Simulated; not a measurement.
# The self-interstitial Li_i (4-fold void) in Li5SbO5 (C2/m) at charge +1

One charge state (+1) of a self-interstitial in Li5SbO5 (C2/m), run in a cell of 88 host atoms with 1 Li put in.

Program: an electronic-structure code. Level of theory: plane-wave PAW DFT, PBEsol and r2SCAN; relaxation and single points of a defect supercell at fixed charge in a uniform background. Results are calculated unless marked as measured.

## 1. Set-up

The cell holds 89 atoms: 41 Li, 8 Sb and 40 O. Its edges and angles: a = 10.478 Å, b = 10.478 Å, c = 11.601 Å, α = 107.4°, β = 107.4°, γ = 45.2°. It derives from Li5SbO5 (space group C2/m). Nearest the centre at fractional (0.243, 0.243, 0.294): Li89 at 0.00 Å, Li1 at 2.08 Å, Li3 at 2.08 Å, Li24 at 2.09 Å, Li46 at 2.09 Å, O19 at 2.35 Å, Li4 at 2.59 Å, O53 at 2.60 Å. The cell carries charge +1.

The host's dielectric constants go in as inputs: (3.28, 3.42, 3.24) for the electrons alone, principal values (10.17, 11.71, 14.19) with the ions, from a response run on this crystal (DFPT, PBEsol) at that run's own cell.

The cell's shortest repeat is 8.1 Å.

## 2. Relaxing the atoms, PBEsol

Each atom starts 0.05 Å or so off its site in a random direction: a symmetric start keeps its symmetry, and would miss off-centre moves and Jahn–Teller distortions. Forces are taken at one point at (¼, ¼, ¼). The cell holds 1 electron fewer than the neutral one, with a uniform background that keeps it neutral on the whole.

Input file qp1.relax/input.yaml:

```yaml
crystal:
  lattice:
    - [9.67252098, -4.02857631, -0.00426999]
    - [9.67252098, 4.02857631, -0.00426999]
    - [-3.76185093, 0.0, 10.97365032]
  atoms:
    - { symbol: Li, position: [0.14416166, 0.14416166, 0.32854629] }
    - { symbol: Li, position: [0.0, 0.0, 0.25] }
    - { symbol: Li, position: [0.34427385, 0.34427385, 0.43001391] }
    - { symbol: Li, position: [0.15572615, 0.15572615, 0.06998609] }
    - { symbol: Li, position: [0.35583834, 0.35583834, 0.17145371] }
    - { symbol: Sb, position: [0.0, 0.0, 0.0] }
    - { symbol: O, position: [0.07251339, 0.07251339, 0.41288109] }
    - { symbol: O, position: [0.25, 0.25, 0.0] }
    - { symbol: O, position: [0.42104472, 0.42104472, 0.34073076] }
    - { symbol: O, position: [0.07895528, 0.07895528, 0.15926924] }
    - { symbol: O, position: [0.42748661, 0.42748661, 0.08711891] }
    - { symbol: Li, position: [0.14416166, 0.14416166, 0.82854629] }
    - { symbol: Li, position: [0.0, 0.0, 0.75] }
    - { symbol: Li, position: [0.34427385, 0.34427385, 0.93001391] }
    - { symbol: Li, position: [0.15572615, 0.15572615, 0.56998609] }
    - { symbol: Li, position: [0.35583834, 0.35583834, 0.67145371] }
    - { symbol: Sb, position: [0.0, 0.0, 0.5] }
    - { symbol: O, position: [0.07251339, 0.07251339, 0.91288109] }
    - { symbol: O, position: [0.25, 0.25, 0.5] }
    - { symbol: O, position: [0.42104472, 0.42104472, 0.84073076] }
    - { symbol: O, position: [0.07895528, 0.07895528, 0.65926924] }
    - { symbol: O, position: [0.42748661, 0.42748661, 0.58711891] }
    - { symbol: Li, position: [0.14416166, 0.64416166, 0.32854629] }
    - { symbol: Li, position: [0.0, 0.5, 0.25] }
    - { symbol: Li, position: [0.34427385, 0.84427385, 0.43001391] }
    - { symbol: Li, position: [0.15572615, 0.65572615, 0.06998609] }
    - { symbol: Li, position: [0.35583834, 0.85583834, 0.17145371] }
    - { symbol: Sb, position: [0.0, 0.5, 0.0] }
    - { symbol: O, position: [0.07251339, 0.57251339, 0.41288109] }
    - { symbol: O, position: [0.25, 0.75, 0.0] }
    - { symbol: O, position: [0.42104472, 0.92104472, 0.34073076] }
    - { symbol: O, position: [0.07895528, 0.57895528, 0.15926924] }
    - { symbol: O, position: [0.42748661, 0.92748661, 0.08711891] }
    - { symbol: Li, position: [0.14416166, 0.64416166, 0.82854629] }
    - { symbol: Li, position: [0.0, 0.5, 0.75] }
    - { symbol: Li, position: [0.34427385, 0.84427385, 0.93001391] }
    - { symbol: Li, position: [0.15572615, 0.65572615, 0.56998609] }
    - { symbol: Li, position: [0.35583834, 0.85583834, 0.67145371] }
    - { symbol: Sb, position: [0.0, 0.5, 0.5] }
    - { symbol: O, position: [0.07251339, 0.57251339, 0.91288109] }
    - { symbol: O, position: [0.25, 0.75, 0.5] }
    - { symbol: O, position: [0.42104472, 0.92104472, 0.84073076] }
    - { symbol: O, position: [0.07895528, 0.57895528, 0.65926924] }
    - { symbol: O, position: [0.42748661, 0.92748661, 0.58711891] }
    - { symbol: Li, position: [0.64416166, 0.14416166, 0.32854629] }
    - { symbol: Li, position: [0.5, 0.0, 0.25] }
    - { symbol: Li, position: [0.84427385, 0.34427385, 0.43001391] }
    - { symbol: Li, position: [0.65572615, 0.15572615, 0.06998609] }
    - { symbol: Li, position: [0.85583834, 0.35583834, 0.17145371] }
    - { symbol: Sb, position: [0.5, 0.0, 0.0] }
    - { symbol: O, position: [0.57251339, 0.07251339, 0.41288109] }
    - { symbol: O, position: [0.75, 0.25, 0.0] }
    - { symbol: O, position: [0.92104472, 0.42104472, 0.34073076] }
    - { symbol: O, position: [0.57895528, 0.07895528, 0.15926924] }
    - { symbol: O, position: [0.92748661, 0.42748661, 0.08711891] }
    - { symbol: Li, position: [0.64416166, 0.14416166, 0.82854629] }
    - { symbol: Li, position: [0.5, 0.0, 0.75] }
    - { symbol: Li, position: [0.84427385, 0.34427385, 0.93001391] }
    - { symbol: Li, position: [0.65572615, 0.15572615, 0.56998609] }
    - { symbol: Li, position: [0.85583834, 0.35583834, 0.67145371] }
    - { symbol: Sb, position: [0.5, 0.0, 0.5] }
    - { symbol: O, position: [0.57251339, 0.07251339, 0.91288109] }
    - { symbol: O, position: [0.75, 0.25, 0.5] }
    - { symbol: O, position: [0.92104472, 0.42104472, 0.84073076] }
    - { symbol: O, position: [0.57895528, 0.07895528, 0.65926924] }
    - { symbol: O, position: [0.92748661, 0.42748661, 0.58711891] }
    - { symbol: Li, position: [0.64416166, 0.64416166, 0.32854629] }
    - { symbol: Li, position: [0.5, 0.5, 0.25] }
    - { symbol: Li, position: [0.84427385, 0.84427385, 0.43001391] }
    - { symbol: Li, position: [0.65572615, 0.65572615, 0.06998609] }
    - { symbol: Li, position: [0.85583834, 0.85583834, 0.17145371] }
    - { symbol: Sb, position: [0.5, 0.5, 0.0] }
    - { symbol: O, position: [0.57251339, 0.57251339, 0.41288109] }
    - { symbol: O, position: [0.75, 0.75, 0.0] }
    - { symbol: O, position: [0.92104472, 0.92104472, 0.34073076] }
    - { symbol: O, position: [0.57895528, 0.57895528, 0.15926924] }
    - { symbol: O, position: [0.92748661, 0.92748661, 0.08711891] }
    - { symbol: Li, position: [0.64416166, 0.64416166, 0.82854629] }
    - { symbol: Li, position: [0.5, 0.5, 0.75] }
    - { symbol: Li, position: [0.84427385, 0.84427385, 0.93001391] }
    - { symbol: Li, position: [0.65572615, 0.65572615, 0.56998609] }
    - { symbol: Li, position: [0.85583834, 0.85583834, 0.67145371] }
    - { symbol: Sb, position: [0.5, 0.5, 0.5] }
    - { symbol: O, position: [0.57251339, 0.57251339, 0.91288109] }
    - { symbol: O, position: [0.75, 0.75, 0.5] }
    - { symbol: O, position: [0.92104472, 0.92104472, 0.84073076] }
    - { symbol: O, position: [0.57895528, 0.57895528, 0.65926924] }
    - { symbol: O, position: [0.92748661, 0.92748661, 0.58711891] }
    - { symbol: Li, position: [0.242796, 0.242796, 0.293623] }
  host:
    repeats: [2, 2, 2]
    atoms:
      - { symbol: Li, position: [0.28832333, 0.28832333, 0.65709259] }
      - { symbol: Li, position: [0.0, 0.0, 0.5] }
      # ... 9 more atoms of the perfect host
total_charge: 1
basis:
  ecutwfc: 420
  xc_grid: 2
hamiltonian:
  xc: pbesol
kpoints:
  mp_grid: { grid: [1, 1, 1], shift: [0.25, 0.25, 0.25] }
scf:
  occupations: { method: fixed }
  max_iter: 100
output:
  forces: true
  charged_corrections:
    epsilon: [3.28, 3.42, 3.24]
    static_epsilon: [[14.06, 0.0, 0.71], [0.0, 11.71, 0.0], [0.71, 0.0, 10.3]]
    defect_position: [0.242796, 0.242796, 0.293623]
relax:
  f_tol: 0.02
  max_steps: 80
  random_displacement: { amplitude: 0.05, seed: 9433 }
checkpoint:
  write: "../qp1.relax.run"
  compress: false
  write_wavefunctions: true
  write_every: 100000
```

On the command line:

```sh
> dft run input.yaml --threads 4 --pin off --max-ram 7536MiB --backend cpu --events-out ev --progress --plain --runs-dir out
```

Numbers of over 12 decimals in the logs are rounded to 6 here.

Log:

```text
[... repeated set-up lines and file paths are left out, and long positions are rounded to six places ...]
Engine: dft, aarch64-unknown-linux-gnu
Pseudopotentials: kind: paw
Pseudopotential: Li, paw, valence charge 3, recommended cutoff 420 eV (normal), Li.paw
Pseudopotential: Sb, paw, valence charge 15, recommended cutoff 420 eV (normal), Sb.paw
Pseudopotential: O, paw, valence charge 6, recommended cutoff 420 eV (normal), O.paw
Functional definition: PBEsol
  exchange = pbesol_x
  correlation = pbesol_c
Crystal: 89 atoms, lattice volume = 855.080 Å³
Basis set: ecut = 420 eV, 16739 PW (Γ), exchange–correlation on 144×144×160 points (8 copies of the dense FFT grid, shifted against one another)
Bands: 330, of which v1, the nominal top of the filled ones, is band 241 counted from 1 (240 counted from 0)
Symmetry: 1 space group operations
k-points: 1
Non-local potential: Li, projectors of the file, l = 0: 3, l = 1: 2, l = 2: 1
Non-local potential: Sb, projectors of the file, l = 0: 2, l = 1: 2, l = 2: 2, l = 3: 2
Non-local potential: O, projectors of the file, l = 0: 2, l = 1: 2, l = 2: 1
PAW form: soft (Blöchl's): semilocal exchange-correlation on the pseudo side does not see the compensation charge
PAW frozen core: Sb, regenerated for the run's functional, and the local potential with it (the file was generated under x = pbe(κ = 0.804, μ = 0.219515), c = pbe(β = 0.066725))
PAW frozen core: O, regenerated for the run's functional, and the local potential with it (the file was generated under x = pbe(κ = 0.804, μ = 0.219515), c = pbe(β = 0.066725))
PAW one-centre angular grid: Li, 110 points (default); XC on 64 Gauss nodes
PAW one-centre angular grid: Sb, 590 points (default); XC on 64 Gauss nodes
PAW one-centre angular grid: O, 110 points (default); XC on 64 Gauss nodes
Initial density: superposition of atomic densities (neutral atoms scaled as one to the charged cell's electrons: chi_scale 0, normalization atom), corrected by the library's trained network
Initial wavefunctions: pseudopotential atomic-orbital guess
Functional: x = pbesol(κ = 0.804, μ = 0.123457), c = pbesol(β = 0.046)
SCF iter   1: F=—  HF=-82092.475572 eV  |F-HF|=—  |Δ(HF+E_count)|=         —  Δρ=1.01e-2  dr2=8.02e-1  ethr=1.77e-3  ⟨swp⟩=4.0  Hψ=1077  notcnv=0  defer=86
preconditioner: auto → Resta (q_TF=auto, 2.480 Å⁻¹)  ε∞=3.2  [insulator: Δε(μ)=3.021 eV  Ē_g=15.234 eV  n_scr=214 (ndim 8)  ℏωp=22.7 eV  f_vac=0.076  ε∞_Penn≈3.2]
SCF iter   2: F=—  HF=-82092.234583 eV  |F-HF|=—  |Δ(HF+E_count)|=   2.41e-1  Δρ=2.12e-3  dr2=3.11e-2  ethr=1.66e-4  ⟨swp⟩=2.0  Hψ=453  notcnv=0  defer=87
SCF iter   3: F=—  HF=-82092.225631 eV  |F-HF|=—  |Δ(HF+E_count)|=   8.95e-3  Δρ=8.38e-4  dr2=8.47e-3  ethr=6.45e-6  ⟨swp⟩=2.0  Hψ=489  notcnv=0  defer=87
SCF iter   4: F=—  HF=-82092.224704 eV  |F-HF|=—  |Δ(HF+E_count)|=   9.27e-4  Δρ=7.92e-4  dr2=5.44e-3  ethr=1.76e-6  ⟨swp⟩=2.0  Hψ=489  notcnv=0  defer=87
SCF iter   5: F=—  HF=-82092.223768 eV  |F-HF|=—  |Δ(HF+E_count)|=   9.36e-4  Δρ=1.69e-4  dr2=4.70e-4  ethr=1.13e-6  ⟨swp⟩=2.0  Hψ=403  notcnv=0  defer=87
SCF iter   6: F=—  HF=-82092.223970 eV  |F-HF|=—  |Δ(HF+E_count)|=   2.02e-4  Δρ=7.66e-5  dr2=6.49e-5  ethr=9.75e-8  ⟨swp⟩=2.0  Hψ=489  notcnv=0  defer=87
SCF iter   7: F=—  HF=-82092.223999 eV  |F-HF|=—  |Δ(HF+E_count)|=   2.87e-5  Δρ=4.27e-5  dr2=1.75e-5  ethr=2.07e-9  ⟨swp⟩=4.0  Hψ=971  notcnv=0
SCF iter   8: F=-82092.224006 eV  HF=-82092.224005 eV  |F-HF|=1.59e-6  |Δ(HF+E_count)|=   6.19e-6  Δρ=1.04e-5  dr2=1.42e-6  ethr=2.07e-9  ⟨swp⟩=4.0  Hψ=852  notcnv=0
SCF 1 converged in 8 iterations: F = -82092.224006 eV  dr2 = 1.42e-6
  greatest PAW one-centre occupation: 1.000 electrons in one spin orbital (limit 2), on the Li atom at site 45 (counted from 0), in its partial waves of l = 0
relax step   1: F+E_penalty+E_count = -82092.22400636 eV  Δ(F+E_penalty+E_count) = +0.000e0 eV  max|allowed force component| = 2.832e0 eV/Å  Δτ_max = 0.0000 Å  (8 SCF iters, dr2 threshold 1.00e-5 eV, accepted)
[... the SCF cycles and remarks between the steps are left out from here to the last step ...]
relax step   2: F+E_penalty+E_count = -82094.31559824 eV  Δ(F+E_penalty+E_count) = -2.092e0 eV  max|allowed force component| = 9.281e-1 eV/Å  Δτ_max = 0.1953 Å  (7 SCF iters, dr2 threshold 1.00e-4 eV, accepted)
relax step   3: F+E_penalty+E_count = -82094.81795256 eV  Δ(F+E_penalty+E_count) = -5.024e-1 eV  max|allowed force component| = 3.725e-1 eV/Å  Δτ_max = 0.1505 Å  (6 SCF iters, dr2 threshold 5.38e-5 eV, accepted)
relax step   4: F+E_penalty+E_count = -82094.99368026 eV  Δ(F+E_penalty+E_count) = -1.757e-1 eV  max|allowed force component| = 1.770e-1 eV/Å  Δτ_max = 0.2000 Å  (6 SCF iters, dr2 threshold 1.49e-5 eV, accepted)
relax step   5: F+E_penalty+E_count = -82095.13500397 eV  Δ(F+E_penalty+E_count) = -1.413e-1 eV  max|allowed force component| = 2.294e-1 eV/Å  Δτ_max = 0.2000 Å  (7 SCF iters, dr2 threshold 5.05e-6 eV, accepted)
relax step   6: F+E_penalty+E_count = -82095.23146836 eV  Δ(F+E_penalty+E_count) = -9.646e-2 eV  max|allowed force component| = 8.743e-2 eV/Å  Δτ_max = 0.2000 Å  (7 SCF iters, dr2 threshold 1.19e-5 eV, accepted)
relax step   7: F+E_penalty+E_count = -82095.24712949 eV  Δ(F+E_penalty+E_count) = -1.566e-2 eV  max|allowed force component| = 4.423e-2 eV/Å  Δτ_max = 0.1313 Å  (8 SCF iters, dr2 threshold 1.11e-6 eV, accepted)
relax step   8: F+E_penalty+E_count = -82095.23097546 eV  Δ(F+E_penalty+E_count) = +1.615e-2 eV  max|allowed force component| = 7.617e-2 eV/Å  Δτ_max = 0.1041 Å  (9 SCF iters, rejected (line search))
relax step   9: F+E_penalty+E_count = -82095.25027231 eV  Δ(F+E_penalty+E_count) = -3.143e-3 eV  max|allowed force component| = 1.956e-2 eV/Å  Δτ_max = 0.0407 Å  (9 SCF iters, accepted)
relax step  10: F+E_penalty+E_count = -82095.24956745 eV  Δ(F+E_penalty+E_count) = +7.049e-4 eV  max|allowed force component| = 3.185e-2 eV/Å  Δτ_max = 0.0251 Å  (7 SCF iters, rejected (line search))
SCF iter   1: F=—  HF=-82095.251339 eV  |F-HF|=—  |Δ(HF+E_count)|=         —  Δρ=6.31e-4  dr2=1.62e-3  ethr=3.35e-6  ⟨swp⟩=4.0  Hψ=567  notcnv=0  defer=87
SCF iter   2: F=—  HF=-82095.251154 eV  |F-HF|=—  |Δ(HF+E_count)|=   1.85e-4  Δρ=3.29e-4  dr2=4.93e-4  ethr=3.36e-7  ⟨swp⟩=2.0  Hψ=367  notcnv=0  defer=85
SCF iter   3: F=—  HF=-82095.251155 eV  |F-HF|=—  |Δ(HF+E_count)|=   1.54e-6  Δρ=1.57e-4  dr2=1.80e-4  ethr=1.02e-7  ⟨swp⟩=2.0  Hψ=442  notcnv=0  defer=85
SCF iter   4: F=—  HF=-82095.251133 eV  |F-HF|=—  |Δ(HF+E_count)|=   2.23e-5  Δρ=3.05e-5  dr2=6.32e-6  ethr=3.74e-8  ⟨swp⟩=2.0  Hψ=405  notcnv=0  defer=85
SCF iter   5: F=—  HF=-82095.250583 eV  |F-HF|=—  |Δ(HF+E_count)|=   5.50e-4  Δρ=1.35e-5  dr2=1.17e-6  ethr=1.31e-9  ⟨swp⟩=2.0  Hψ=486  notcnv=0  defer=85
SCF iter   6: F=—  HF=-82095.250583 eV  |F-HF|=—  |Δ(HF+E_count)|=   2.85e-7  Δρ=6.00e-6  dr2=2.45e-7  ethr=2.44e-10  ⟨swp⟩=2.0  Hψ=405  notcnv=0  defer=85
SCF iter   7: F=-82095.250583 eV  HF=-82095.250583 eV  |F-HF|=9.52e-9  |Δ(HF+E_count)|=   8.17e-8  Δρ=1.78e-6  dr2=2.68e-8  ethr=2.07e-11  ⟨swp⟩=4.0  Hψ=819  notcnv=0
SCF 11 converged in 7 iterations: F = -82095.250583 eV  dr2 = 2.68e-8
relax step  11: F+E_penalty+E_count = -82095.25058341 eV  Δ(F+E_penalty+E_count) = -3.111e-4 eV  max|allowed force component| = 9.030e-3 eV/Å  Δτ_max = 0.0122 Å  (7 SCF iters, accepted)
NSCF: frozen V_eff on 1 k-points
the band table was solved once a step of the walk had ended and its energy, with any forces and stress, was formed, with the checks that follow a solve (1544 applications of the Hamiltonian). They found nothing against the state; [...]
SCF converged after 7 iterations
Free energy (F): -82095.250583 eV
Harris-Foulkes:  -82095.250583 eV  (|F-HF|=9.52e-9)
Internal energy: -82095.250583 eV  (E = F + TS)
E sigma→0 (E₀):  -82095.250583 eV
Fermi energy:    5.014868 eV
--- Per-component energies (eV) ---
  E_band       = -5119.014666
  E_kinetic    = 9647.378699
  E_local      = -36014.111751  (includes V_loc(G=0)·N_el)
  E_nonlocal   = 3567.349258
  E_hartree    = 14401.306710
  E_xc         = -4485.332668
  E_vxc        = -5128.694890  (∫ρ·V_xc dr)
  E_paw        = -42976.370747  (= ΣΔE_a)
  E_vpaw       = -5993.637666  (= ΣTr[D̂ρ^β])
  E_aug_tail   = 0.098469  (compensation charges beyond the density's cutoff)
  E_ewald      = -26239.634925
  E_core_change = 4.066372  (= ΣΔE_core)
  E_smearing   = -0.000000  (= −TS)
  E_closure    = 0.000000  (closes the sum)
  E_deformation_potential = 16.672624  (in the stress; not in F)
  Σ components = -82095.250583   (vs F -82095.250583, Δ=0.00e0)
--- Forces (eV/Å), atoms counted from 1 ---
  atom   1  Li    -0.00443358     0.00006352     0.00165915
  atom   2  Li     0.00077821    -0.00051952     0.00348327
  atom   3  Li    -0.00009405    -0.00038001     0.00048463
  atom   4  Li    -0.00147097    -0.00074279    -0.00015433
  [... 14 atoms left out ...]
  atom  19  O      0.00032327     0.00186239     0.00039414
  [... 4 atoms left out ...]
  atom  24  Li     0.00063293     0.00047127     0.00144164
  [... 4 atoms left out ...]
  atom  29  O     -0.00902975     0.00241004    -0.00432498
  [... 1 atom left out ...]
  atom  31  O      0.00162413     0.00112957     0.00176077
  [... 14 atoms left out ...]
  atom  46  Li     0.00021276    -0.00053665     0.00107184
  [... 6 atoms left out ...]
  atom  53  O      0.00547434     0.00077866    -0.00036118
  [... 35 atoms left out ...]
  atom  89  Li     0.00307415     0.00306201     0.00092078
  max |Σ_I F_I| component: 3.10e-5 eV/Å
--- Charged-cell corrections in eV (Makov–Payne, q = +1.000 e, ε = [[14.060, 0.000, 0.710], [0.000, 11.710, 0.000], [0.710, 0.000, 10.300]]) ---
  F (periodic)     = -82095.250583  (uncorrected; the corrections below are reported, never added to it)
  E_corr1          = +0.174125  (monopole, q²α_M/2ε̄L, of the cell on which ε is isotropic)
  F Makov-Payne    = -82095.076458  (F + E_corr1; no measured alignment; for a localised charge, not one spread in a band: unchecked)
  no potential alignment in this run, which stands beside a crystal: run the host's input off dft write-host-input, and read the two finished runs by dft place-levels (neither reads a slab, a wire or a sheet, whose cell leaves a vacuum)
--- Band table (eV) ---
  k-point 0: bands = ["-38.8582", "-37.4545", "-37.4190", "-37.4067", [... 322 left out ...] "17.2909", "17.3844", "17.5005", "17.5404"]
--- Relaxed structure (11 steps of the walk, 9 accepted, 0 SCFs on fresh bases) ---
  F+E_penalty+E_count = -82095.25058341 eV   max|allowed force component| = 9.030e-3 eV/Å
  atoms:
    - { symbol: Li, position: [0.121656, 0.121541, 0.315443] }
    - { symbol: Li, position: [-0.014974, -0.003451, 0.250219] }
    - { symbol: Li, position: [0.356967, 0.356657, 0.437243] }
    - { symbol: Li, position: [0.155277, 0.157789, 0.066855] }
    [... 14 atoms left out ...]
    - { symbol: O, position: [0.256088, 0.256076, 0.524130] }
    [... 4 atoms left out ...]
    - { symbol: Li, position: [-0.011578, 0.521415, 0.244904] }
    [... 4 atoms left out ...]
    - { symbol: O, position: [0.091131, 0.552196, 0.410298] }
    [... 1 atom left out ...]
    - { symbol: O, position: [0.387009, 0.959899, 0.340197] }
    [... 14 atoms left out ...]
    - { symbol: Li, position: [0.519340, -0.014380, 0.244591] }
    [... 6 atoms left out ...]
    - { symbol: O, position: [0.962796, 0.386318, 0.340854] }
    [... 35 atoms left out ...]
    - { symbol: Li, position: [0.232900, 0.232153, 0.346373] }
```

Elapsed: 3.1 min, on 4 threads of Arm Neoverse V1, shared host; peak memory 1.9 GiB.

Relaxation path:

```
step  energy less that of the first step (eV)  largest force component (eV/Å)
   1                                   0.0000                          2.8322
   2                                  -2.0916                          0.9281
   3                                  -2.5939                          0.3725
   4                                  -2.7697                          0.1770
   5                                  -2.9110                          0.2294
   6                                  -3.0075                          0.0874
   7                                  -3.0231                          0.0442
   8                                  -3.0070                          0.0762
   9                                  -3.0263                          0.0196
  10                                  -3.0256                          0.0318
  11                                  -3.0266                          0.0090
```

Relaxation steps 8, 10 were tried and not accepted.

The atoms that moved most (Å, from the sites as typed, ahead of the random displacement, the mean shift of all atoms taken out):

```
atom      dx      dy      dz  length
Li89  -0.399  -0.006   0.578   0.703
 O85   0.044   0.000  -0.439   0.441
 Li1  -0.389  -0.003  -0.144   0.415
 O53   0.066  -0.311   0.001   0.318
 O31   0.047   0.291  -0.007   0.295
 O19   0.025  -0.003   0.264   0.265
 Li3   0.213  -0.004   0.079   0.227
 Li2  -0.181   0.044   0.002   0.186
```

The largest force component ends at 0.0090 eV/Å, within the tolerance of 0.02 eV/Å. The energy fell by 3.03 eV, counted from the randomly displaced start.

Neighbours of Li89 at the end:

```
atom  distance (Å)
 O19         1.962
 O53         2.034
 O31         2.051
 Li1         2.058
 Li3         2.290
 O51         2.464
 O29         2.481
Li46         2.540
Li24         2.555
```

(Part 1 of 2 ends here.)

[Logs are printed without paths, hosts, clocks, repeated set-up lines and the standing remarks that a program may print on its own settings, such as how far it seeks lower states.]

[Hosts, paths, dates, database ids (printed as entryN), source tags and the programs' standing remarks are cut or masked in the printed files.]

[A defect's name tells the site on which it was built; relaxed atoms can leave that site.]

[For some hosts the program warned that the k-mesh of the response run may be too coarse for force constants and the static dielectric constant; such warnings are not shown here.]
